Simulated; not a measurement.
# Charge state −1 of Sr_Zn in ZnS (F-43m)

Wanted: the geometry of Sr_Zn at charge −1 in ZnS (F-43m), and the states that it brings. We take a cell of 54 host atoms with 1 Zn taken out and 1 Sr put in.

Main program and level: unnamed code; plane-wave PAW DFT, r2SCAN; relaxation and single points of a defect supercell at fixed charge in a uniform background.

**1. Starting point**

The cell holds 54 atoms: 26 Zn, 27 S and 1 Sr. Cell: a = 11.435 Å, b = 11.435 Å, c = 11.435 Å, α = 60.0°, β = 60.0°, γ = 60.0°. It derives from ZnS (space group F-43m). Nearest the centre at fractional (0.667, 0.333, 0.667): Sr47 at 0.00 Å, S22 at 2.33 Å, S40 at 2.33 Å, S24 at 2.33 Å, S28 at 2.33 Å, Zn43 at 3.81 Å, Zn35 at 3.81 Å, Zn11 at 3.81 Å. The cell carries charge −1.

Screening for the image-charge correction: ε∞ = 6.09, ε0 = 9.21, computed on the host (DFPT, PBEsol, on the r2SCAN cell), and a cell off the functional's own equilibrium shifts the ionic part.

The cell's shortest repeat is 11.4 Å.

Spin is on, and the cell's moment is fixed at 1 μB.

**2. Relaxation, r2SCAN**

Random displacements of about 0.05 Å break the site symmetry at the start, so that the relaxation can reach a distorted minimum if there is one. Forces are taken at one point at (¼, ¼, ¼). The cell holds 1 electron more than the neutral one, with a uniform background that keeps it neutral on the whole. The electron count is odd, so at least one spin is unpaired; this run locks the moment at 1 μB.

File qm1_M1.relax/input.yaml:

```yaml
crystal:
  lattice:
    - [0.0, 8.08548368, 8.08548368]
    - [8.08548368, 0.0, 8.08548368]
    - [8.08548368, 8.08548368, 0.0]
  atoms:
    - { symbol: Zn, position: [0.0, 0.0, 0.0] }
    - { symbol: S, position: [0.25, 0.25, 0.25] }
    - { symbol: Zn, position: [0.0, 0.0, 0.33333333] }
    - { symbol: S, position: [0.25, 0.25, 0.58333333] }
    - { symbol: Zn, position: [0.0, 0.0, 0.66666667] }
    - { symbol: S, position: [0.25, 0.25, 0.91666667] }
    - { symbol: Zn, position: [0.0, 0.33333333, 0.0] }
    - { symbol: S, position: [0.25, 0.58333333, 0.25] }
    - { symbol: Zn, position: [0.0, 0.33333333, 0.33333333] }
    - { symbol: S, position: [0.25, 0.58333333, 0.58333333] }
    - { symbol: Zn, position: [0.0, 0.33333333, 0.66666667] }
    - { symbol: S, position: [0.25, 0.58333333, 0.91666667] }
    - { symbol: Zn, position: [0.0, 0.66666667, 0.0] }
    - { symbol: S, position: [0.25, 0.91666667, 0.25] }
    - { symbol: Zn, position: [0.0, 0.66666667, 0.33333333] }
    - { symbol: S, position: [0.25, 0.91666667, 0.58333333] }
    - { symbol: Zn, position: [0.0, 0.66666667, 0.66666667] }
    - { symbol: S, position: [0.25, 0.91666667, 0.91666667] }
    - { symbol: Zn, position: [0.33333333, 0.0, 0.0] }
    - { symbol: S, position: [0.58333333, 0.25, 0.25] }
    - { symbol: Zn, position: [0.33333333, 0.0, 0.33333333] }
    - { symbol: S, position: [0.58333333, 0.25, 0.58333333] }
    - { symbol: Zn, position: [0.33333333, 0.0, 0.66666667] }
    - { symbol: S, position: [0.58333333, 0.25, 0.91666667] }
    - { symbol: Zn, position: [0.33333333, 0.33333333, 0.0] }
    - { symbol: S, position: [0.58333333, 0.58333333, 0.25] }
    - { symbol: Zn, position: [0.33333333, 0.33333333, 0.33333333] }
    - { symbol: S, position: [0.58333333, 0.58333333, 0.58333333] }
    - { symbol: Zn, position: [0.33333333, 0.33333333, 0.66666667] }
    - { symbol: S, position: [0.58333333, 0.58333333, 0.91666667] }
    - { symbol: Zn, position: [0.33333333, 0.66666667, 0.0] }
    - { symbol: S, position: [0.58333333, 0.91666667, 0.25] }
    - { symbol: Zn, position: [0.33333333, 0.66666667, 0.33333333] }
    - { symbol: S, position: [0.58333333, 0.91666667, 0.58333333] }
    - { symbol: Zn, position: [0.33333333, 0.66666667, 0.66666667] }
    - { symbol: S, position: [0.58333333, 0.91666667, 0.91666667] }
    - { symbol: Zn, position: [0.66666667, 0.0, 0.0] }
    - { symbol: S, position: [0.91666667, 0.25, 0.25] }
    - { symbol: Zn, position: [0.66666667, 0.0, 0.33333333] }
    - { symbol: S, position: [0.91666667, 0.25, 0.58333333] }
    - { symbol: Zn, position: [0.66666667, 0.0, 0.66666667] }
    - { symbol: S, position: [0.91666667, 0.25, 0.91666667] }
    - { symbol: Zn, position: [0.66666667, 0.33333333, 0.0] }
    - { symbol: S, position: [0.91666667, 0.58333333, 0.25] }
    - { symbol: Zn, position: [0.66666667, 0.33333333, 0.33333333] }
    - { symbol: S, position: [0.91666667, 0.58333333, 0.58333333] }
    - { symbol: Sr, position: [0.66666667, 0.33333333, 0.66666667] }
    - { symbol: S, position: [0.91666667, 0.58333333, 0.91666667] }
    - { symbol: Zn, position: [0.66666667, 0.66666667, 0.0] }
    - { symbol: S, position: [0.91666667, 0.91666667, 0.25] }
    - { symbol: Zn, position: [0.66666667, 0.66666667, 0.33333333] }
    - { symbol: S, position: [0.91666667, 0.91666667, 0.58333333] }
    - { symbol: Zn, position: [0.66666667, 0.66666667, 0.66666667] }
    - { symbol: S, position: [0.91666667, 0.91666667, 0.91666667] }
  host:
    repeats: [3, 3, 3]
    atoms:
      - { symbol: Zn, position: [0.0, 0.0, 0.0] }
      - { symbol: S, position: [0.75, 0.75, 0.75] }
total_charge: -1
basis:
  ecutwfc: 500
  xc_grid: 2
hamiltonian:
  xc: r2scan
  pseudopotentials: { kind: paw, paw: { folder: soft_1 } }
kpoints:
  mp_grid: { grid: [1, 1, 1], shift: [0.25, 0.25, 0.25] }
magnetization:
  spin_polarized: true
  initial_magnetization: 1
  spin_locking: { lock_magnetization: hard }
scf:
  occupations: { method: fixed }
  max_iter: 80
output:
  forces: true
  charged_corrections:
    epsilon: 6.09
    static_epsilon: 9.21
    defect_position: [0.666667, 0.333333, 0.666667]
relax:
  f_tol: 0.02
  max_steps: 80
  random_displacement: { amplitude: 0.05, seed: 5118 }
checkpoint:
  write: "../qm1_M1.relax.run"
  compress: false
  write_wavefunctions: true
  write_every: 100000
```

Launch:

```console
$ dft run input.yaml --threads 4 --pin off --max-ram 15073MiB --backend cpu --events-out ev --progress --plain --runs-dir out
```

Numbers of over 12 decimals in the logs are rounded to 6 here.

Log:

```text
[... repeated set-up lines and file paths are left out, and long positions are rounded to six places ...]
Warning: This run holds its total moment fixed (magnetization.spin_locking.lock_magnetization: hard) and mixes its density by anderson or broyden (scf.mixing.algorithm, typed or taken by auto). [...]
Engine: dft, aarch64-unknown-linux-gnu
Pseudopotentials: kind: paw
Pseudopotential: Zn, paw, valence charge 12, recommended cutoff 500 eV (meta_gga), soft_1/Zn.paw
Pseudopotential: S, paw, valence charge 6, recommended cutoff 500 eV (meta_gga), soft_1/S.paw
Pseudopotential: Sr, paw, valence charge 10, recommended cutoff 500 eV (meta_gga), soft_1/Sr.paw
Functional definition: r2SCAN
  parameter k0 = 0.174
  parameter k1 = 0.065
  parameter a1 = 4.9479
  exchange = r2scan_x(k0 = k0, k1 = k1, a1 = a1)
  correlation = r2scan_c
Crystal: 54 atoms, lattice volume = 1057.178 Å³
Basis set: ecut = 500 eV, 26813 PW (Γ), exchange–correlation on 180×180×180 points (8 copies of the dense FFT grid, shifted against one another)
Bands: 297, of which v1, the nominal top of the filled ones, is band 243 counted from 1 (242 counted from 0)
Symmetry: 1 space group operations
k-points: 1
Non-local potential: Zn, projectors of the file, l = 0: 2, l = 1: 2, l = 2: 3, l = 3: 1
Non-local potential: S, projectors of the file, l = 0: 2, l = 1: 2, l = 2: 1
Non-local potential: Sr, projectors of the file, l = 0: 3, l = 1: 2, l = 2: 2
PAW form: soft (Blöchl's): semilocal exchange-correlation on the pseudo side does not see the compensation charge
PAW frozen core: Zn, regenerated for the run's functional (the file was generated under x = pbe(κ = 0.804, μ = 0.219515), c = pbe(β = 0.066725))
PAW frozen core: S, regenerated for the run's functional (the file was generated under x = pbe(κ = 0.804, μ = 0.219515), c = pbe(β = 0.066725))
PAW frozen core: Sr, regenerated for the run's functional (the file was generated under x = pbe(κ = 0.804, μ = 0.219515), c = pbe(β = 0.066725))
PAW one-centre angular grid: Zn, 590 points (default); XC on 160 Gauss nodes
PAW one-centre angular grid: S, 302 points (default); XC on 160 Gauss nodes
PAW one-centre angular grid: Sr, 302 points (default); XC on 160 Gauss nodes
Initial density: superposition of atomic densities (chi_scale 0.1, normalization cell, long waves kept (reshape's long-wave potential 0.11 eV rms))
Starting moments: Σ|m| = 1 μB on 54 of 54 sites
Initial wavefunctions: pseudopotential atomic-orbital guess
Functional: x = r2scan, c = r2scan; τ floored in thin density (d = 2e-4 eV/Å³)
SCF iter   1: F=—  HF=-114523.733253 eV  |F-HF|=—  |Δ(HF+E_count)|=         —  Δρ=2.45e-2 (↑2.40e-2 ↓2.45e-2)  dr2=3.86e1  dr2_τ=2.93e-1  dr2_m=7.36e-2  M=1.000 μB ∫|m|=1.032 μB  β_m=1.20  ethr=3.10e-3  ⟨swp⟩=7.0  Hψ=2242  notcnv=0  defer=104
preconditioner: auto → Resta (q_TF=auto, 2.396 Å⁻¹)  ε∞=5.6  [insulator: Δε(μ)=0.028 eV  Ē_g=11.712 eV  n_scr=258 (ndim 8)  ℏωp=25.1 eV  f_vac=0.000  ε∞_Penn≈5.6]
spin=Collinear: Resta preconditioning applied to the charge; magnetization (m = ρ↑ − ρ↓) channel mixes plain (no charge-response kernel on spin).
SCF iter   2: F=—  HF=-114519.678925 eV  |F-HF|=—  |Δ(HF+E_count)|=    4.05e0  Δρ=1.56e-2 (↑1.49e-2 ↓1.56e-2)  dr2=1.54e1  dr2_τ=2.34e-2  dr2_m=2.00e-2  M=1.000 μB ∫|m|=1.089 μB  β_m=1.20  ethr=3.10e-3  ⟨swp⟩=4.0  Hψ=1158  notcnv=0  defer=102  κ⁻¹=1.0e0(r=1)
SCF iter   3: F=—  HF=-114518.171944 eV  |F-HF|=—  |Δ(HF+E_count)|=    1.51e0  Δρ=5.81e-3 (↑5.81e-3 ↓5.50e-3)  dr2=1.34e0  dr2_τ=5.05e-3  dr2_m=2.59e-2  M=1.000 μB ∫|m|=1.158 μB  β_m=1.20  ethr=3.10e-3  ⟨swp⟩=4.0  Hψ=1666  notcnv=0  defer=104  κ⁻¹=4.7e-2(r=2)
SCF iter   4: F=—  HF=-114518.191740 eV  |F-HF|=—  |Δ(HF+E_count)|=   1.98e-2  Δρ=3.37e-3 (↑3.37e-3 ↓3.36e-3)  dr2=4.87e-1  dr2_τ=1.54e-3  dr2_m=1.69e-3  M=1.000 μB ∫|m|=1.096 μB  β_m=1.20  ethr=2.76e-4  ⟨swp⟩=4.0  Hψ=993  notcnv=0  defer=105  κ⁻¹=9.0e-3(r=3)
SCF iter   5: F=—  HF=-114518.203103 eV  |F-HF|=—  |Δ(HF+E_count)|=   1.14e-2  Δρ=1.65e-3 (↑1.62e-3 ↓1.65e-3)  dr2=1.22e-1  dr2_τ=7.27e-4  dr2_m=1.87e-3  M=1.000 μB ∫|m|=1.078 μB  β_m=1.20  ethr=1.00e-4  ⟨swp⟩=2.0  Hψ=1145  notcnv=0  defer=105  κ⁻¹=3.3e-3(r=4)
SCF iter   6: F=—  HF=-114518.217319 eV  |F-HF|=—  |Δ(HF+E_count)|=   1.42e-2  Δρ=6.43e-4 (↑6.38e-4 ↓6.43e-4)  dr2=1.35e-2  dr2_τ=8.71e-5  dr2_m=3.83e-4  M=1.000 μB ∫|m|=1.078 μB  β_m=1.20  ethr=2.52e-5  ⟨swp⟩=3.0  Hψ=990  notcnv=0  defer=105  κ⁻¹=9.3e-4(r=5)
SCF iter   7: F=—  HF=-114518.219439 eV  |F-HF|=—  |Δ(HF+E_count)|=   2.12e-3  Δρ=4.91e-4 (↑4.91e-4 ↓4.90e-4)  dr2=7.15e-3  dr2_τ=3.47e-5  dr2_m=8.05e-6  M=1.000 μB ∫|m|=1.079 μB  β_m=1.20  ethr=2.79e-6  ⟨swp⟩=2.0  Hψ=501  notcnv=0  defer=105  κ⁻¹=7.1e-5(r=6)
SCF iter   8: F=—  HF=-114518.221889 eV  |F-HF|=—  |Δ(HF+E_count)|=   2.45e-3  Δρ=1.91e-4 (↑1.85e-4 ↓1.91e-4)  dr2=1.11e-3  dr2_τ=9.71e-6  dr2_m=1.18e-5  M=1.000 μB ∫|m|=1.079 μB  β_m=1.20  ethr=1.47e-6  ⟨swp⟩=3.0  Hψ=1083  notcnv=0  defer=105  κ⁻¹=2.8e-5(r=7)
SCF iter   9: F=—  HF=-114518.222312 eV  |F-HF|=—  |Δ(HF+E_count)|=   4.23e-4  Δρ=7.62e-5 (↑7.38e-5 ↓7.62e-5)  dr2=1.95e-4  dr2_τ=1.12e-6  dr2_m=1.10e-6  M=1.000 μB ∫|m|=1.078 μB  β_m=1.20  ethr=2.29e-7  ⟨swp⟩=2.0  Hψ=981  notcnv=0  defer=105  κ⁻¹=4.8e-6(r=8)
SCF iter  10: F=—  HF=-114518.222383 eV  |F-HF|=—  |Δ(HF+E_count)|=   7.09e-5  Δρ=4.77e-5 (↑4.77e-5 ↓4.77e-5)  dr2=7.79e-5  dr2_τ=4.96e-7  dr2_m=5.00e-7  M=1.000 μB ∫|m|=1.078 μB  β_m=1.20  ethr=4.02e-8  ⟨swp⟩=2.0  Hψ=786  notcnv=0  defer=105  κ⁻¹=2.1e-6(r=8)
SCF iter  11: F=—  HF=-114518.222415 eV  |F-HF|=—  |Δ(HF+E_count)|=   3.23e-5  Δρ=1.62e-5 (↑1.62e-5 ↓1.42e-5)  dr2=7.59e-6  dr2_τ=6.70e-8  dr2_m=1.62e-7  M=1.000 μB ∫|m|=1.078 μB  β_m=1.20  ethr=2.06e-9  ⟨swp⟩=3.0  Hψ=2509  notcnv=0  κ⁻¹=4.0e-6(r=8)
SCF iter  12: F=-114518.222413 eV  HF=-114518.222414 eV  |F-HF|=5.01e-7  |Δ(HF+E_count)|=   1.59e-6  Δρ=9.46e-6 (↑9.20e-6 ↓9.46e-6)  dr2=3.01e-6  dr2_τ=2.49e-8  dr2_m=2.76e-8  M=1.000 μB ∫|m|=1.078 μB  ethr=1.56e-9  ⟨swp⟩=3.0  Hψ=1571  notcnv=0
SCF 1 converged in 12 iterations: F = -114518.222413 eV  dr2 = 3.01e-6
  greatest PAW one-centre occupation: 0.990 electrons in one spin orbital (limit 2), on the Sr atom at site 46 (counted from 0), in its partial waves of l = 0
relax step   1: F+E_penalty+E_count = -114518.22241334 eV  Δ(F+E_penalty+E_count) = +0.000e0 eV  max|allowed force component| = 4.100e0 eV/Å  Δτ_max = 0.0000 Å  (12 SCF iters, dr2 threshold 1.00e-5 eV, accepted)
[... the SCF cycles and remarks between the steps are left out from here to the last step ...]
[...]
SCF iter   4: F=—  HF=-114522.183161 eV  |F-HF|=—  |Δ(HF+E_count)|=   2.61e-5  Δρ=4.06e-5 (↑4.06e-5 ↓4.05e-5)  dr2=7.00e-5  dr2_τ=5.37e-7  dr2_m=8.72e-8  M=1.000 μB ∫|m|=1.076 μB  β_m=1.20  ethr=1.59e-7  ⟨swp⟩=3.0  Hψ=993  notcnv=0  defer=103  κ⁻¹=6.8e-4(r=3)
SCF iter   5: F=—  HF=-114522.183825 eV  |F-HF|=—  |Δ(HF+E_count)|=   6.64e-4  Δρ=1.86e-5 (↑1.86e-5 ↓1.81e-5)  dr2=1.77e-5  dr2_τ=1.16e-7  dr2_m=1.59e-7  M=1.000 μB ∫|m|=1.076 μB  β_m=1.20  ethr=1.44e-8  ⟨swp⟩=2.0  Hψ=983  notcnv=0  defer=94  κ⁻¹=4.2e-4(r=4)
SCF iter   6: F=—  HF=-114522.183826 eV  |F-HF|=—  |Δ(HF+E_count)|=   9.85e-7  Δρ=8.95e-6 (↑8.37e-6 ↓8.95e-6)  dr2=2.10e-6  dr2_τ=2.55e-8  dr2_m=2.53e-8  M=1.000 μB ∫|m|=1.076 μB  β_m=1.20  ethr=3.65e-9  ⟨swp⟩=2.0  Hψ=987  notcnv=0  defer=94  κ⁻¹=1.0e-4(r=5)
SCF iter   7: F=—  HF=-114522.183826 eV  |F-HF|=—  |Δ(HF+E_count)|=   4.44e-7  Δρ=6.10e-6 (↑6.10e-6 ↓5.85e-6)  dr2=1.00e-6  dr2_τ=1.18e-8  dr2_m=5.43e-9  M=1.000 μB ∫|m|=1.076 μB  β_m=1.20  ethr=4.33e-10  ⟨swp⟩=2.0  Hψ=981  notcnv=0  defer=94  κ⁻¹=2.7e-5(r=6)
SCF iter   8: F=—  HF=-114522.183826 eV  |F-HF|=—  |Δ(HF+E_count)|=   4.60e-7  Δρ=1.60e-6 (↑1.60e-6 ↓1.50e-6)  dr2=1.03e-7  dr2_τ=7.84e-10  dr2_m=2.13e-9  M=1.000 μB ∫|m|=1.076 μB  β_m=1.20  ethr=2.06e-10  ⟨swp⟩=2.0  Hψ=987  notcnv=0  defer=94  κ⁻¹=3.1e-6(r=7)
SCF iter   9: F=-114522.183827 eV  HF=-114522.183827 eV  |F-HF|=2.94e-9  |Δ(HF+E_count)|=   4.02e-8  Δρ=1.00e-6 (↑9.55e-7 ↓1.00e-6)  dr2=4.71e-8  dr2_τ=2.58e-10  dr2_m=1.40e-10  M=1.000 μB ∫|m|=1.076 μB  ethr=2.06e-11  ⟨swp⟩=4.0  Hψ=1653  notcnv=0
SCF 8 converged in 9 iterations: F = -114522.183827 eV  dr2 = 4.71e-8
relax step   8: F+E_penalty+E_count = -114522.18382654 eV  Δ(F+E_penalty+E_count) = -1.642e-4 eV  max|allowed force component| = 1.163e-2 eV/Å  Δτ_max = 0.0285 Å  (9 SCF iters, accepted)
NSCF: frozen V_eff on 1 k-points
the band table was solved once a step of the walk had ended and its energy, with any forces and stress, was formed, with the checks that follow a solve (2649 applications of the Hamiltonian). They found nothing against the state; [...]
iter 1 solved again at ethr=9.74e-12 eV; its pass at ethr=3.10e-3 eV (dr2=4.72e-8 eV) is discarded
SCF iter   1: F=—  HF=-114522.183827 eV  |F-HF|=—  |Δ(HF+E_count)|=         —  Δρ=1.00e-6 (↑9.55e-7 ↓1.00e-6)  dr2=4.72e-8  dr2_τ=2.58e-10  dr2_m=1.41e-10  M=1.000 μB ∫|m|=1.076 μB  β_m=1.20  ethr=9.74e-12  ⟨swp⟩=1.0  Hψ=1652  notcnv=0
SCF iter   2: F=-114522.183827 eV  HF=-114522.183827 eV  |F-HF|=5.30e-9  |Δ(HF+E_count)|=   2.26e-9  Δρ=7.53e-7 (↑7.53e-7 ↓7.44e-7)  dr2=2.90e-8  dr2_τ=1.38e-10  dr2_m=8.02e-12  M=1.000 μB ∫|m|=1.076 μB  ethr=9.74e-12  ⟨swp⟩=2.5  Hψ=1088  notcnv=0
SCF 9 converged in 2 iterations: F = -114522.183827 eV  dr2 = 2.90e-8
NSCF: frozen V_eff on 1 k-points
the band table was solved once a step of the walk had ended and its energy, with any forces and stress, was formed, with the checks that follow a solve (1828 applications of the Hamiltonian). They found nothing against the state; [...]
SCF converged after 2 iterations
Stability not checked: this state was not tested for a lower state beside it, because the mixer in use, unlike msr1, does not test its closes by its own steps (another_mixer; see scf.mixing.algorithm and scf.lower_state_search)
Magnetization: 1.0000 μB (243.0000 up, 242.0000 down)
Absolute magnetization: 1.0908 μB (∫|ρ↑−ρ↓|, with the PAW one-centre terms)
Spin contamination: 0.0003 ħ² per cell (⟨S²⟩ above its minimum at these occupations)
Per-site moments (μB) at R_I (Å): [(0.00921164, 0.961200), (0.00834857, 0.946668), (0.0081469, 0.960307), [... 51 left out ...]
Free energy (F): -114522.183827 eV
Harris-Foulkes:  -114522.183827 eV  (|F-HF|=5.30e-9)
Internal energy: -114522.183827 eV  (E = F + TS)
E sigma→0 (E₀):  -114522.183827 eV
Fermi energy:    8.880345 (↑ 8.880345, ↓ 5.770110) eV
--- Per-component energies (eV) ---
  E_band       = -56.548557
  E_kinetic    = 6931.638941
  E_local      = -60025.757783  (includes V_loc(G=0)·N_el)
  E_nonlocal   = 22652.372020
  E_hartree    = 22898.416585
  E_xc         = -4271.912266
  E_vxc        = -3940.637830  (∫ρ·V_xc dr)
  E_paw        = -69198.209035  (= ΣΔE_a)
  E_vpaw       = -11663.002305  (= ΣTr[D̂ρ^β])
  E_aug_tail   = 0.001821  (compensation charges beyond the density's cutoff)
  E_vtau       = 192.005339  (kinetic-family band-sum trace: ∫τ·v_τ [+ j·A + Jᵃ·Aᵃ] dr)
  E_ewald      = -33500.876333
  E_core_change = -7.857776  (= ΣΔE_core)
  E_smearing   = -0.000000  (= −TS)
  E_closure    = 0.000000  (closes the sum)
  E_deformation_potential = -12.203729  (in the stress; not in F)
  Σ components = -114522.183827   (vs F -114522.183827, Δ=0.00e0)
--- Forces (eV/Å), atoms counted from 1 ---
  atom   1  Zn     0.00353501     0.00337347     0.00228630
  atom   2  S      0.00250788     0.00422100     0.00625869
  [... 8 atoms left out ...]
  atom  11  Zn     0.00133771     0.00386452     0.00089301
  [... 10 atoms left out ...]
  atom  22  S     -0.00432026     0.00397744    -0.00405236
  [... 1 atom left out ...]
  atom  24  S      0.00093374    -0.00662957    -0.00263861
  atom  25  Zn     0.00169657     0.00276609    -0.00253233
  [... 2 atoms left out ...]
  atom  28  S     -0.00830651     0.00174404    -0.00354983
  [... 6 atoms left out ...]
  atom  35  Zn     0.00324220     0.00064465     0.00065699
  [... 4 atoms left out ...]
  atom  40  S     -0.00477779    -0.01162501    -0.00037556
  [... 2 atoms left out ...]
  atom  43  Zn     0.00204601     0.00337974    -0.00301344
  [... 3 atoms left out ...]
  atom  47  Sr     0.00844483     0.00320605     0.00999800
  [... 5 atoms left out ...]
  atom  53  Zn     0.00235758     0.00166822     0.00086743
  [... 1 atom left out ...]
  max |Σ_I F_I| component: 1.61e-3 eV/Å
--- Charged-cell corrections in eV (Makov–Payne, q = -1.000 e, ε = 9.210) ---
  F (periodic)     = -114522.183827  (uncorrected; the corrections below are reported, never added to it)
  E_corr1          = +0.221642  (monopole, q²α_M/2εL)
  F Makov-Payne    = -114521.962184  (F + E_corr1; no measured alignment; for a localised charge, not one spread in a band: unchecked)
  no potential alignment in this run, which stands beside a crystal: run the host's input off dft write-host-input, and read the two finished runs by dft place-levels (neither reads a slab, a wire or a sheet, whose cell leaves a vacuum)
--- Band table (eV) ---
  k-point 0 ↑: bands = ["-28.7393", "-10.4491", "-10.4484", "-10.4238", [... 289 left out ...] "12.9930", "13.0117", "13.0124", "13.1435"]
  k-point 0 ↓: bands = ["-28.7387", "-10.4475", "-10.4468", "-10.4220", [... 289 left out ...] "13.0248", "13.0441", "13.0447", "13.1752"]
--- Relaxed structure (8 steps of the walk, 8 accepted, 0 SCFs on fresh bases) ---
  F+E_penalty+E_count = -114522.18382654 eV   max|allowed force component| = 1.163e-2 eV/Å
  atoms:
    - { symbol: Zn, position: [-0.000789, -0.000931, -0.001030] }
    - { symbol: S, position: [0.250049, 0.250301, 0.249819] }
    [... 8 atoms left out ...]
    - { symbol: Zn, position: [0.009686, 0.332464, 0.665003] }
    [... 10 atoms left out ...]
    - { symbol: S, position: [0.577886, 0.245098, 0.577733] }
    [... 1 atom left out ...]
    - { symbol: S, position: [0.566916, 0.233914, 0.963129] }
    - { symbol: Zn, position: [0.325311, 0.333303, 0.004070] }
    [... 2 atoms left out ...]
    - { symbol: S, position: [0.566880, 0.630385, 0.566639] }
    [... 6 atoms left out ...]
    - { symbol: Zn, position: [0.325283, 0.671442, 0.665973] }
    [... 4 atoms left out ...]
    - { symbol: S, position: [0.963473, 0.233876, 0.566710] }
    [... 2 atoms left out ...]
    - { symbol: Zn, position: [0.665294, 0.332436, 0.009379] }
    [... 3 atoms left out ...]
    - { symbol: Sr, position: [0.676224, 0.343075, 0.675900] }
    [... 5 atoms left out ...]
    - { symbol: Zn, position: [0.665299, 0.676670, 0.665053] }
    [... 1 atom left out ...]
```

It took 9.9 min on 4 threads of Arm Neoverse V1, shared host; peak memory 4.9 GiB.

Step by step:

```csv
step,energy less that of the first step (eV),largest force component (eV/Å)
1,0.0000,4.0998
2,-2.9001,1.7561
3,-3.9334,0.1257
4,-3.9499,0.1193
5,-3.9595,0.0249
6,-3.9607,0.0159
7,-3.9612,0.0117
8,-3.9614,0.0116
```

The atoms that moved most (Å, from the sites as typed, ahead of the random displacement, the mean shift of all atoms taken out):

```csv
atom,dx,dy,dz,length
S40,-0.265,0.247,0.246,0.438
S24,0.245,0.246,-0.265,0.437
S28,0.245,-0.265,0.245,0.436
Sr47,0.153,0.155,0.154,0.266
S22,-0.085,-0.086,-0.086,0.149
Zn11,-0.021,0.068,0.069,0.099
Zn43,0.068,0.068,-0.021,0.098
Zn53,0.067,-0.021,0.067,0.098
```

The largest force component ends at 0.0116 eV/Å, within the tolerance of 0.02 eV/Å. The energy fell by 3.96 eV, counted from the randomly displaced start.

Neighbours of Sr47 at the end:

```csv
atom,distance (Å)
S24,2.695
S40,2.695
S28,2.696
S22,2.749
Zn43,3.694
Zn11,3.694
Zn53,3.694
Zn5,3.894
Zn9,3.894
Zn25,3.894
Zn37,3.894
Zn35,3.896
Zn51,3.896
```

(Continued in part 2 of 2.)

[Logs are printed without paths, hosts, clocks, repeated set-up lines and the standing remarks that a program may print on its own settings, such as how far it seeks lower states.]

[Hosts, paths, dates, database ids (printed as entryN), source tags and the programs' standing remarks are cut or masked in the printed files.]

[A defect's name tells the site on which it was built; relaxed atoms can leave that site.]

[For some hosts the program warned that the k-mesh of the response run may be too coarse for force constants and the static dielectric constant; such warnings are not shown here.]
